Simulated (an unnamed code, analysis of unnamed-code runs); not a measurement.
# Ag_Sr (0) in a 64-atom cell of SrO (Fm-3m), part 2 of 3

One charge state (0) of a substitutional impurity in SrO (Fm-3m), run in a cell of 64 host atoms with 1 Sr taken out and 1 Ag put in.

unnamed code; plane-wave PAW DFT, PBE; relaxation and single points of a defect supercell.

So far: The starting structure; Geometry, PBE.

**2. Geometry, PBE (continued)**

Level of this step: plane-wave PAW DFT, PBE; relaxation of all atoms of a defect supercell (unnamed code).

The steps of the relaxation:

| step | energy less that of the first step (eV) | largest force component (eV/Å) |
| --- | --- | --- |
| 1 | 0.0000 | 0.6440 |
| 2 | 0.3244 | 0.9766 |
| 3 | -0.5366 | 0.1843 |
| 4 | -0.5858 | 0.1396 |
| 5 | -0.6199 | 0.0817 |
| 6 | -0.6274 | 0.0236 |
| 7 | -0.6279 | 0.0098 |

Relaxation step 2 was tried and not accepted.

The atoms that moved most (Å, from the sites as typed, ahead of the random displacement, the mean shift of all atoms taken out):

| atom | dx | dy | dz | length |
| --- | --- | --- | --- | --- |
| O31 | -0.134 | 0.000 | 0.000 | 0.134 |
| O53 | 0.001 | 0.000 | -0.133 | 0.133 |
| O46 | 0.000 | -0.132 | 0.000 | 0.132 |
| O62 | 0.000 | 0.103 | -0.001 | 0.103 |
| O61 | 0.000 | 0.000 | 0.102 | 0.102 |
| O63 | 0.101 | 0.000 | -0.001 | 0.101 |
| Ag57 | 0.049 | 0.046 | 0.048 | 0.082 |
| Sr19 | 0.055 | 0.001 | 0.055 | 0.078 |

The largest force component ends at 0.0098 eV/Å, within the tolerance of 0.01 eV/Å. The energy fell by 0.63 eV, counted from the randomly displaced start.

Neighbours of Ag57 at the end:

| atom | distance (Å) |
| --- | --- |
| O63 | 2.651 |
| O61 | 2.653 |
| O62 | 2.655 |
| O46 | 2.776 |
| O53 | 2.779 |
| O31 | 2.780 |
| Sr59 | 3.543 |
| Sr60 | 3.544 |
| Sr58 | 3.544 |
| Sr44 | 3.602 |
| Sr42 | 3.602 |
| Sr51 | 3.603 |

**3. Single point**

Defect states can disperse in a cell of this size, so the energy is taken again at a 2×2×2 shifted mesh, on the relaxed structure. This run also reports how far each state near the gap is spread, and the spin density at the nuclei.

The sampling is now a 2×2×2 shifted mesh.

q0_M1.point/input.yaml

```yaml
crystal:
  checkpoint: "../q0_M1.relax_smeared.run"
  host: checkpoint
basis:
  ecutwfc: 420
  xc_grid: 2
hamiltonian:
  xc: pbe
kpoints:
  mp_grid: { grid: [2, 2, 2], shift: [0.5, 0.5, 0.5] }
magnetization:
  spin_polarized: true
  initial_magnetization: 1
  spin_locking: { lock_magnetization: hard }
scf:
  occupations: { method: fermi_dirac, width: 0.01 }
  max_iter: 60
output:
  forces: true
  eigenvalues: true
  charged_corrections:
    epsilon: 3.79
    static_epsilon: 20.96
    defect_position: [0.5, 0.5, 0.5]
  eigenstates: { localisation: true }
  populations: true
  efg: {}
  band_densities: [{ bands: [v1, v1] }, { bands: [c1, c1] }]
  write_density: true
  write_potential: true
  volumetric_format: npy
  elf: true
checkpoint:
  read: "../q0_M1.relax_smeared.run"
  write: "../q0_M1.point.run"
  compress: false
  write_wavefunctions: false
  write_every: 100000
```

Launch:

```
> dft run input.yaml --threads 4 --pin off --max-ram 14131MiB --backend cpu --events-out ev --progress --plain --runs-dir out
```

Numbers of over 12 decimals in the logs are rounded to 6 here.

What it wrote:

```text
[...]
crystal.checkpoint: the structure is that of <dir>, a `relax` run, at its step 7: its result, under pbe at a charge of 0 e; 64 atoms read, 0 with a starting moment; crystal.structure_sha256 for this input is
Sr, Ag: output.efg is read without spin–orbit coupling, which moves field gradients at and beside such atoms by some per cent and up to a factor of two; PAW files take it under magnetization.noncollinear and magnetization.spin_orbit
[...]
Crystal: 64 atoms, lattice volume = 1121.441 Å³
Basis set: ecut = 420 eV, 21975 PW (Γ), exchange–correlation on 144×144×144 points (8 copies of the dense FFT grid, shifted against one another)
Bands: 325, of which v1, the nominal top of the filled ones, is band 261 counted from 1 (260 counted from 0)
Symmetry: 1 space group operations
[...]
k-points: 4 of 8 (time reversal used)
[...]
Stability of the state it starts from, as read at its close in the collinear treatment: not read negative (Ritz values of 1 − χ₀K, real part plus size of imaginary part, from 1.1 to 1.2, by its mixing steps under no symmetry); [...]
Starting moments: Σ|m| = 1 μB on 64 of 64 sites; this step starts from the density that it was given
[...]
iter 1 solved again at ethr=2.84e-4 eV; its pass at ethr=3.10e-3 eV (dr2=1.48e0 eV) is discarded
[...]
SCF iter  21: F=-135708.367276 eV  HF=-135708.367276 eV  |F-HF|=4.47e-8  |Δ(HF+E_count)|=   1.31e-9  Δρ=1.38e-6 (↑7.26e-7 ↓1.38e-6)  dr2=5.47e-8  dr2_m=2.73e-9  M=1.000 μB ∫|m|=1.159 μB  ethr=1.92e-11  ⟨swp⟩=20.0  Hψ=23713  notcnv=0
SCF 1 converged in 21 iterations: F = -135708.367276 eV  dr2 = 5.47e-8
[...]
SCF converged after 21 iterations
[...]
Magnetization: 1.0000 μB (261.0000 up, 260.0000 down)
Absolute magnetization: 1.1587 μB (∫|ρ↑−ρ↓|, with the PAW one-centre terms)
[...]
Per-site moments (μB) at R_I (Å): [(0.000262839, 1.067731), (-0.00024897, 1.065805), (-0.00024848, 1.065813), [... 61 left out ...]
Free energy (F): -135708.367276 eV
[...]
Internal energy: -135708.351384 eV  (E = F + TS)
E sigma→0 (E₀):  -135708.359330 eV
Entropy (-TS):   -0.015892 eV (-0.248 meV/atom)
Fermi energy:    7.503282 (↑ 9.049842, ↓ 7.503282) eV
[...]
--- Forces (eV/Å), atoms counted from 1 ---
  atom   1  Sr     0.00047983     0.00012147     0.00125709
  atom   2  Sr    -0.00317946    -0.08342217    -0.08357628
  [... 9 atoms left out ...]
  atom  12  Sr    -0.27293503    -0.27534244     0.00360648
  [... 6 atoms left out ...]
  atom  19  Sr    -0.27464202    -0.00021313    -0.27398558
  [... 11 atoms left out ...]
  atom  31  O      0.34697899     0.00240225     0.00082083
  [... 2 atoms left out ...]
  atom  34  Sr     0.00297613    -0.27616147    -0.27324091
  [... 11 atoms left out ...]
  atom  46  O     -0.00077896     0.34490023     0.00161633
  [... 6 atoms left out ...]
  atom  53  O     -0.00575569     0.00121460     0.34696658
  [... 3 atoms left out ...]
  atom  57  Ag    -0.00883092    -0.01139054    -0.01073524
  [... 3 atoms left out ...]
  atom  61  O      0.00027474     0.00678380    -0.34301279
  atom  62  O      0.00172484    -0.34346054     0.00688444
  atom  63  O     -0.34055874     0.00542116     0.00629310
  [... 1 atom left out ...]
  max |Σ_I F_I| component: 3.92e-5 eV/Å
--- PAW observables at the nuclei: V_zz in 10²¹ V/m², potentials from the cell's mean, atoms counted from 1 ---
  [... 22 lines on atoms farther from the defect left out ...]
  atom  12  Sr V_zz =    +0.994049   η = 0.3932   by run symmetry: allowed
            electrostatic potential = -5510.945902 V   contact ρ = 401066.646054 e/Å³   contact ρ_s (e/Å³): all electrons -0.047281, valence -0.046987
  [... 12 lines on atoms farther from the defect left out ...]
  atom  19  Sr V_zz =    +0.998067   η = 0.3965   by run symmetry: allowed
[...]
atom  31  O  V_zz =    +5.196099   η = 0.0007   by run symmetry: allowed
[...]
atom  34  Sr V_zz =    +0.981322   η = 0.4160   by run symmetry: allowed
[...]
atom  46  O  V_zz =    +5.212328   η = 0.0006   by run symmetry: allowed
[...]
atom  53  O  V_zz =    +5.189669   η = 0.0005   by run symmetry: allowed
[...]
atom  57  Ag V_zz =    +0.179495   η = 0.1014   by run symmetry: allowed
[...]
atom  61  O  V_zz =    +5.789696   η = 0.0003   by run symmetry: allowed
[...]
atom  62  O  V_zz =    +5.784775   η = 0.0005   by run symmetry: allowed
[...]
atom  63  O  V_zz =    +5.814385   η = 0.0002   by run symmetry: allowed
[...]
--- Band table (eV; the first three rows and the last of 8) ---
[...]
[... further k-points left out ...]
--- Löwdin populations: 64 sites ---
  site symbol       q [e]    m [muB]
     0     Sr      8.3522    -0.0007
     1     Sr      8.3536    -0.0005
  [... 9 atoms left out ...]
    11     Sr      8.3525    -0.0013
  [... 6 atoms left out ...]
    18     Sr      8.3526    -0.0013
  [... 11 atoms left out ...]
    30      O      7.2607     0.0956
  [... 2 atoms left out ...]
    33     Sr      8.3525    -0.0013
  [... 11 atoms left out ...]
    45      O      7.2604     0.0958
  [... 6 atoms left out ...]
    52      O      7.2608     0.0955
  [... 3 atoms left out ...]
    56     Ag     18.4659     0.0892
  [... 3 atoms left out ...]
    60      O      7.2528     0.0961
    61      O      7.2529     0.0963
    62      O      7.2524     0.0968
  [... 1 atom left out ...]
  spilling = 0.018187 (of n_electrons = 521.000000)
--- Band densities, each state counted as filled ---
  window                                       electrons  max residual (eV)  cut levels
  bands: [v1, v1]                    1.000000 + 1.000000             8.4e-9           8
  bands: [c1, c1]                    1.000000 + 1.000000             8.8e-5           0
```

Wall time 5.3 min (4 threads of Arm Neoverse V2, shared host); peak memory 6.7 GiB; 19 min of CPU time.

In the SCF lines HF is the Harris–Foulkes energy and dr2 the Hartree energy of the density residual, in eV; the loop may stop once dr2 is under the threshold and the program's other checks hold. Hψ counts applications of the Hamiltonian.

Under PBE at a 2×2×2 shifted mesh the largest force component on this structure is 0.35 eV/Å, so it isn't at rest in these settings.

States next to the filling edge at the first k-point, on the run's own zero (eigenstates.tsv). The participation number counts the atoms that a state is spread over, of 64; bands count from 0.

| spin | band | energy (eV) | occupation | participation | largest share on | share |
| --- | --- | --- | --- | --- | --- | --- |
| down | 255 | 7.375 | 1.00 | 26.2 | O8 | 0.06 |
| down | 256 | 7.415 | 1.00 | 20.5 | O5 | 0.07 |
| down | 257 | 7.465 | 0.98 | 19.7 | O5 | 0.11 |
| down | 258 | 7.465 | 0.98 | 19.6 | O7 | 0.10 |
| down | 259 | 7.503 | 0.52 | 12.7 | O53 | 0.14 |
| down | 260 | 7.503 | 0.52 | 12.7 | O63 | 0.15 |
| down | 261 | 10.725 | 0.00 | 6.2 | Ag57 | 0.36 |
| down | 262 | 11.518 | 0.00 | 58.9 | Sr19 | 0.02 |
| down | 263 | 11.532 | 0.00 | 58.2 | Sr49 | 0.02 |
| down | 264 | 11.532 | 0.00 | 58.2 | Sr60 | 0.02 |
| down | 265 | 11.993 | 0.00 | 56.5 | Sr28 | 0.03 |
| up | 255 | 7.324 | 1.00 | 27.9 | O56 | 0.05 |
| up | 256 | 7.360 | 1.00 | 26.0 | O8 | 0.06 |
| up | 257 | 7.360 | 1.00 | 26.0 | O8 | 0.06 |
| up | 258 | 7.393 | 1.00 | 20.4 | O5 | 0.07 |
| up | 259 | 7.450 | 1.00 | 17.7 | O6 | 0.10 |
| up | 260 | 7.450 | 1.00 | 17.7 | O7 | 0.12 |
| up | 261 | 10.643 | 0.00 | 5.9 | Ag57 | 0.37 |
| up | 262 | 11.517 | 0.00 | 58.9 | Sr19 | 0.02 |
| up | 263 | 11.533 | 0.00 | 58.2 | Sr49 | 0.02 |
| up | 264 | 11.533 | 0.00 | 58.2 | Sr60 | 0.02 |
| up | 265 | 11.992 | 0.00 | 56.7 | Sr28 | 0.03 |

Löwdin populations of the atoms near the centre, and their excess over far atoms of the same element, which can also hold differences between inequivalent host sites (the log counts sites from 0):

| atom | distance from the centre (Å) | electrons | excess |
| --- | --- | --- | --- |
| Ag57 | 0.09 | 18.466 | - |
| O62 | 2.70 | 7.253 | -0.075 |
| O63 | 2.70 | 7.252 | -0.075 |
| O61 | 2.71 | 7.253 | -0.075 |
| O53 | 2.72 | 7.261 | -0.067 |
| O31 | 2.73 | 7.261 | -0.067 |
| O46 | 2.73 | 7.260 | -0.067 |
| Sr19 | 3.59 | 8.353 | -0.001 |

The largest moments in the atoms' spheres: Ag57 0.12, O63 0.09, O62 0.09, O46 0.09, O61 0.09, O31 0.09 μB.

Isotropic hyperfine couplings from the contact spin densities (Fermi contact term with core polarisation, no dipolar part), the largest:

| atom | isotope | distance from the centre (Å) | contact spin density (e/Å³) | A (MHz) |
| --- | --- | --- | --- | --- |
| Ag57 | 107Ag | 0.09 | -1.73 | 46.6 |
| O63 | 17O | 2.70 | 0.0581 | -5.2 |
| O62 | 17O | 2.70 | 0.0577 | -5.2 |
| O61 | 17O | 2.71 | 0.0576 | -5.2 |
| O31 | 17O | 2.73 | 0.0571 | -5.1 |
| O46 | 17O | 2.73 | 0.0571 | -5.1 |
| O53 | 17O | 2.72 | 0.0569 | -5.1 |
| Sr59 | 87Sr | 3.62 | -0.0482 | 1.4 |
| Sr60 | 87Sr | 3.61 | -0.0482 | 1.4 |
| Sr58 | 87Sr | 3.62 | -0.0481 | 1.4 |

Spin density in the ac plane at fractional y = 0.500, through the centre, with atoms of Sr and O and Ag within 0.45 Å of it.

Ten even steps from '_' (0.00 e/Å³) to '@' (0.16 e/Å³), each cell a mean:
```
______________..__________________________....____________
__________________________________________________________
__________________________________________________________
____________________________....__________________________
__________________________::##==__________________________
..________________________..##==________________________..
..________________________::%%**..________________________
____________________________....__________________________
__________________________________________________________
____________________________....__________________________
__________........________..====..______....__..__________
__________==%%%%##..____..++****++..____--@@####..________
__________::==--==________::++==::______::==--==..________
____________________________::..__________________________
__________________________________________________________
__________________________________________________________
__________________________..--::__________________________
..________________________..@@**________________________..
..________________________..%%==________________________..
__________________________..==::__________________________
__________________________________________________________
__________________________________________________________
__________________________________________________________
____________......________________________....____________
```
Columns run along a (10.4 Å), rows up along c (10.4 Å). Atoms in or near the plane, at fractional coordinates: Sr at (0.00, 0.00), Sr at (0.26, 0.26), O at (0.00, 0.25), O at (0.25, 0.00), Sr at (0.00, 0.50), Sr at (0.25, 0.75), O at (0.00, 0.75), O at (0.24, 0.50), Sr at (0.50, 0.00), Sr at (0.75, 0.26), O at (0.50, 0.24), O at (0.75, 0.00), Ag at (0.51, 0.51), Sr at (0.75, 0.75) and more.

(Continued in part 3 of 3.)

[Logs are printed without paths, hosts, clocks, repeated set-up lines and the standing remarks that a program may print on its own settings, such as how far it seeks lower states.]

[Hosts, paths, dates, database ids (printed as entryN), source tags and the programs' standing remarks are cut or masked in the printed files.]

[A defect's name tells the site on which it was built; relaxed atoms can leave that site.]

[For some hosts the program warned that the k-mesh of the response run may be too coarse for force constants and the static dielectric constant; such warnings are not shown here.]
